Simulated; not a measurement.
# C (Fd-3m): Fe_C, q = −1, part 2 of 2

Wanted: the geometry of Fe_C at charge −1 in C (Fd-3m), and the states that it brings. We take a cell of 128 host atoms with 1 C taken out and 1 Fe put in.

Plane-wave PAW DFT, PBEsol; relaxation and single points of a defect supercell at fixed charge in a uniform background.

So far: The starting structure; Geometry, PBEsol.

## (3) Levels and charges at this geometry

Level of this step: plane-wave PAW DFT, PBEsol; single point of a charged defect supercell on the structure relaxed with PBEsol; PAW set soft_1.

Defect states can disperse in a cell of this size, so the energy is taken again at a 2×2×2 shifted mesh, on the relaxed structure. This run also reports how far each state near the gap is spread, and the spin density at the nuclei.

The sampling is now a 2×2×2 shifted mesh.

Input file qm1_M1.point/input.yaml:

```yaml
crystal:
  checkpoint: "../qm1_M1.relax.run"
  host: checkpoint
total_charge: -1
basis:
  ecutwfc: 420
  xc_grid: 2
hamiltonian:
  xc: pbesol
  pseudopotentials: { kind: paw, paw: { folder: soft_1 }, xc_functional: pbe }
kpoints:
  mp_grid: { grid: [2, 2, 2], shift: [0.5, 0.5, 0.5] }
magnetization:
  spin_polarized: true
  initial_magnetization: 1
  spin_locking: { lock_magnetization: hard }
scf:
  occupations: { method: fermi_dirac, width: 0.01 }
  max_iter: 80
output:
  forces: true
  eigenvalues: true
  charged_corrections:
    epsilon: 5.87
    static_epsilon: 5.87
    defect_position: [0.5, 0.5, 0.5]
  eigenstates: { localisation: true }
  populations: true
  efg: {}
checkpoint:
  read: "../qm1_M1.relax.run"
  write: "../qm1_M1.point.run"
  compress: false
  write_wavefunctions: false
  write_every: 100000
```

Launch:

```console
$ dft run input.yaml --threads 4 --pin off --max-ram 7536MiB --backend cpu --events-out ev --progress --plain --runs-dir out
```

Numbers of over 12 decimals in the logs are rounded to 6 here.

Output:

```text
[...]
crystal.checkpoint: the structure is that of <dir>, a `relax` run, at its step 11: its result, under pbesol at a charge of -1 e; 128 atoms read, 0 with a starting moment; crystal.structure_sha256 for this input is
[...]
Crystal: 128 atoms, lattice volume = 718.100 Å³
Basis set: ecut = 420 eV, 14163 PW (Γ), exchange–correlation on 144×144×144 points (8 copies of the dense FFT grid, shifted against one another)
Bands: 391, of which v1, the nominal top of the filled ones, is band 263 counted from 1 (262 counted from 0)
Symmetry: 1 space group operations
[...]
k-points: 4 of 8 (time reversal used)
[...]
Stability of the state it starts from, as read at its close in the collinear treatment: not read negative (Ritz values of 1 − χ₀K, real part plus size of imaginary part, from 0.93 to 1.6, by its mixing steps under no symmetry); [...]
Starting moments: Σ|m| = 1 μB on 128 of 128 sites; this step starts from the density that it was given
[...]
iter 1 solved again at ethr=5.40e-6 eV; its pass at ethr=3.10e-3 eV (dr2=2.83e-2 eV) is discarded
[...]
SCF iter   9: F=-35752.696346 eV  HF=-35752.696346 eV  |F-HF|=2.37e-9  |Δ(HF+E_count)|=  3.78e-10  Δρ=3.93e-7 (↑2.05e-7 ↓3.93e-7)  dr2=2.49e-9  dr2_m=8.04e-11  M=1.000 μB ∫|m|=1.103 μB  ethr=1.00e-12  ⟨swp⟩=3.0  Hψ=5316  notcnv=0
SCF 1 converged in 9 iterations: F = -35752.696346 eV  dr2 = 2.49e-9
[...]
SCF converged after 9 iterations
[...]
Magnetization: 1.0000 μB (263.0000 up, 262.0000 down)
Absolute magnetization: 1.1044 μB (∫|ρ↑−ρ↓|, with the PAW one-centre terms)
[...]
Per-site moments (μB) at R_I (Å): [(4.300716022848161e-5, 0.634568), (6.841738410672255e-5, 0.634408), (0.000184191, 0.634393), [... 125 left out ...]
Free energy (F): -35752.696346 eV
[...]
Internal energy: -35752.696345 eV  (E = F + TS)
E sigma→0 (E₀):  -35752.696345 eV
Entropy (-TS):   -0.000001 eV (-0.000 meV/atom)
Fermi energy:    17.144317 (↑ 17.144317, ↓ 16.428395) eV
[...]
--- Forces (eV/Å), atoms counted from 1 ---
  atom   1  C      0.03518222     0.03527740     0.03513510
  atom   2  C     -0.03467683    -0.03459117    -0.03467225
  [... 51 atoms left out ...]
  atom  54  C     -0.05265926     0.02023104     0.02393424
  atom  55  C      0.10710765    -0.11520036    -0.04118826
  [... 5 atoms left out ...]
  atom  61  C      0.10643399    -0.04150432    -0.11706953
  [... 16 atoms left out ...]
  atom  78  C      0.01992790    -0.05011883     0.02296847
  atom  79  C     -0.11630797     0.10687641    -0.04227922
  [... 4 atoms left out ...]
  atom  84  C      0.01967160     0.01825235    -0.05325282
  atom  85  Fe     0.10893475     0.10741717     0.10296581
  atom  86  C     -0.11046488    -0.11197594    -0.11296030
  [... 4 atoms left out ...]
  atom  91  C     -0.11670848    -0.04148276     0.10723875
  [... 23 atoms left out ...]
  atom 115  C     -0.04164671    -0.11610103     0.10768008
  [... 13 atoms left out ...]
  max |Σ_I F_I| component: 1.30e-5 eV/Å
--- PAW observables at the nuclei: V_zz in 10²¹ V/m², potentials from the cell's mean, atoms counted from 1 ---
  [... 106 lines on atoms farther from the defect left out ...]
  atom  54  C  V_zz =    -2.938004   η = 0.1432   by run symmetry: allowed
            electrostatic potential = -421.059456 V   contact ρ = 860.372391 e/Å³   contact ρ_s (e/Å³): all electrons -0.049902, valence -0.050662
  atom  55  C  V_zz =    -0.604458   η = 0.2300   by run symmetry: allowed
[...]
atom  61  C  V_zz =    -0.603987   η = 0.2300   by run symmetry: allowed
[...]
atom  78  C  V_zz =    -2.947861   η = 0.1443   by run symmetry: allowed
[...]
atom  79  C  V_zz =    -0.604122   η = 0.2319   by run symmetry: allowed
[...]
atom  84  C  V_zz =    -2.946853   η = 0.1439   by run symmetry: allowed
[...]
atom  85  Fe V_zz =   -14.822966   η = 0.0030   by run symmetry: allowed
[...]
atom  86  C  V_zz =    -5.036417   η = 0.0009   by run symmetry: allowed
[...]
atom  91  C  V_zz =    -0.604042   η = 0.2321   by run symmetry: allowed
[...]
atom 115  C  V_zz =    -0.604319   η = 0.2319   by run symmetry: allowed
[...]
--- Charged-cell corrections in eV (Makov–Payne, q = -1.000 e, ε = 5.870) ---
[...]
E_corr1          = +0.395605  (monopole, q²α_M/2εL)
[...]
--- Band table (eV; the first three rows and the last of 8) ---
[...]
[... further k-points left out ...]
--- Löwdin populations: 128 sites ---
  site symbol       q [e]    m [muB]
     0      C      3.9923     0.0001
     1      C      3.9923     0.0001
  [... 51 atoms left out ...]
    53      C      4.1370     0.0036
    54      C      4.0041     0.0043
  [... 5 atoms left out ...]
    60      C      4.0041     0.0043
  [... 16 atoms left out ...]
    77      C      4.1375     0.0044
    78      C      4.0041     0.0043
  [... 4 atoms left out ...]
    83      C      4.1374     0.0043
    84     Fe     15.4179     0.4721
    85      C      4.2666     0.2264
  [... 4 atoms left out ...]
    90      C      4.0041     0.0044
  [... 23 atoms left out ...]
   114      C      4.0042     0.0043
  [... 13 atoms left out ...]
  spilling = 0.003452 (of n_electrons = 525.000000)
```

It took 4.8 min on 4 threads of Intel Xeon Platinum 8259CL at 2.50GHz (Skylake/Cascade Lake), shared host; peak memory 5.7 GiB.

Under PBEsol at a 2×2×2 shifted mesh the largest force component on this structure is 0.12 eV/Å, so it isn't at rest in these settings.

From eigenstates.tsv, first k-point; energies on the run's zero. The participation number counts the atoms that a state is spread over, of 128; bands count from 0.

```
spin  band  energy (eV)  occupation  participation  largest share on  share
down   256       12.752        1.00           16.2              Fe85   0.20
down   257       13.433        1.00           81.6              Fe85   0.07
down   258       13.433        1.00           83.2              Fe85   0.07
down   259       13.439        1.00            8.1              Fe85   0.27
down   260       15.316        1.00            1.8              Fe85   0.75
down   261       15.317        1.00            1.8              Fe85   0.75
down   262       17.544        0.00            6.5              Fe85   0.36
down   263       17.731        0.00            7.9              Fe85   0.33
down   264       17.732        0.00            7.9              Fe85   0.33
down   265       18.240        0.00          120.8               C32   0.01
down   266       18.240        0.00          120.8               C72   0.01
  up   257       13.143        1.00           15.1              Fe85   0.22
  up   258       13.405        1.00           96.0              Fe85   0.06
  up   259       13.405        1.00           96.0              Fe85   0.06
  up   260       15.068        1.00            1.7              Fe85   0.76
  up   261       15.068        1.00            1.7              Fe85   0.76
  up   262       16.945        1.00            5.8              Fe85   0.38
  up   263       17.593        0.00            7.1              Fe85   0.34
  up   264       17.593        0.00            7.1              Fe85   0.34
  up   265       18.233        0.00          120.4              C120   0.01
  up   266       18.233        0.00          120.4               C96   0.01
  up   267       18.263        0.00          114.9               C43   0.02
```

Under PBEsol at the first k-point of a 2×2×2 shifted mesh, the highest filled state is spin up, spread over 6 of 128 atoms, and the lowest empty one, 0.60 eV above it, is spin down, spread over 6 of 128 atoms.

Valence electrons by atom (Löwdin), nearest atoms first, with the excess over far atoms of the same element, which can also hold differences between inequivalent host sites (the log counts sites from 0):

| atom | distance from the centre (Å) | electrons | excess |
| --- | --- | --- | --- |
| Fe85 | 0.10 | 15.418 | - |
| C54 | 1.70 | 4.137 | 0.144 |
| C84 | 1.70 | 4.137 | 0.145 |
| C78 | 1.70 | 4.138 | 0.145 |
| C86 | 1.83 | 4.267 | 0.274 |
| C61 | 2.53 | 4.004 | 0.012 |
| C91 | 2.53 | 4.004 | 0.012 |
| C55 | 2.53 | 4.004 | 0.012 |

The largest moments in the atoms' spheres: Fe85 0.38, C86 0.07, C94 0.01, C88 0.01, C118 0.01, C53 0.01 μB.

Isotropic hyperfine couplings from the contact spin densities (Fermi contact term with core polarisation, no dipolar part), the largest:

| atom | isotope | distance from the centre (Å) | contact spin density (e/Å³) | A (MHz) |
| --- | --- | --- | --- | --- |
| C94 | 13C | 3.91 | 0.160 | 26.6 |
| C88 | 13C | 3.91 | 0.160 | 26.6 |
| C118 | 13C | 3.91 | 0.158 | 26.4 |
| C53 | 13C | 2.55 | 0.112 | 18.7 |
| C83 | 13C | 2.55 | 0.112 | 18.6 |
| C77 | 13C | 2.55 | 0.112 | 18.6 |
| C70 | 13C | 3.90 | 0.0764 | 12.7 |
| C82 | 13C | 3.89 | 0.0763 | 12.7 |
| C22 | 13C | 3.89 | 0.0753 | 12.5 |
| C54 | 13C | 1.70 | -0.0499 | -8.3 |

## (4) Results

- charge: −1
- total moment: 1.00 μB, locked in the input
- energy gained in the first finished relaxation of this state as set up: 11.24 eV, from the randomly displaced start
- largest displacement from the ideal sites: 0.29 Å
- neighbours of Fe85: C 1.73, C 1.74, C 1.74, C 1.74, C 2.48, C 2.48, C 2.48, C 2.53, C 2.53, C 2.54, C 2.54, C 2.54, C 2.54 Å
- correction by place-levels, image charge and alignment (PBEsol): 0.18 eV
- move of Fe85 off its site: 0.10 Å
- highest filled state at the first k-point: spin up, spread over 6 of 128 atoms
- lowest empty state at the first k-point: 0.60 eV above it, spin down, spread over 6 of 128 atoms
- largest contact hyperfine coupling: 27 MHz (13C, C94)

In words: At charge −1 the cell relaxes by 11.24 eV from its start (a figure that depends in part on that start) in its first finished relaxation; after the last one (PBEsol) atoms stand up to 0.29 Å from the ideal sites; at the first k-point the highest filled state is spread over 6 of 128 atoms and the lowest empty one lies 0.60 eV above it. place-levels (PBEsol) holds charge −1 at 1 μB, and puts (0/−1) at 3.56 eV above the valence top, with a gap of 4.02 eV. The energy fell by 11.236 eV from the randomly displaced start; against the sites as typed, C86 ends farthest off, by 0.29 Å, once the mean shift is taken out. Against a neutral run at the same places, place-levels reads the difference in charge as narrow (0.96 Å where it is widest against the cell, wide from 1.42 Å); the carrier so read can be that of either run. Limits: PBEsol makes the gap too small and tends to spread out bound carriers; force components of up to 0.12 eV/Å remain in a run at the final settings.

[Logs are printed without paths, hosts, clocks, repeated set-up lines and the standing remarks that a program may print on its own settings, such as how far it seeks lower states.]

[Hosts, paths, dates, database ids (printed as entryN), source tags and the programs' standing remarks are cut or masked in the printed files.]

[A defect's name tells the site on which it was built; relaxed atoms can leave that site.]

[For some hosts the program warned that the k-mesh of the response run may be too coarse for force constants and the static dielectric constant; such warnings are not shown here.]
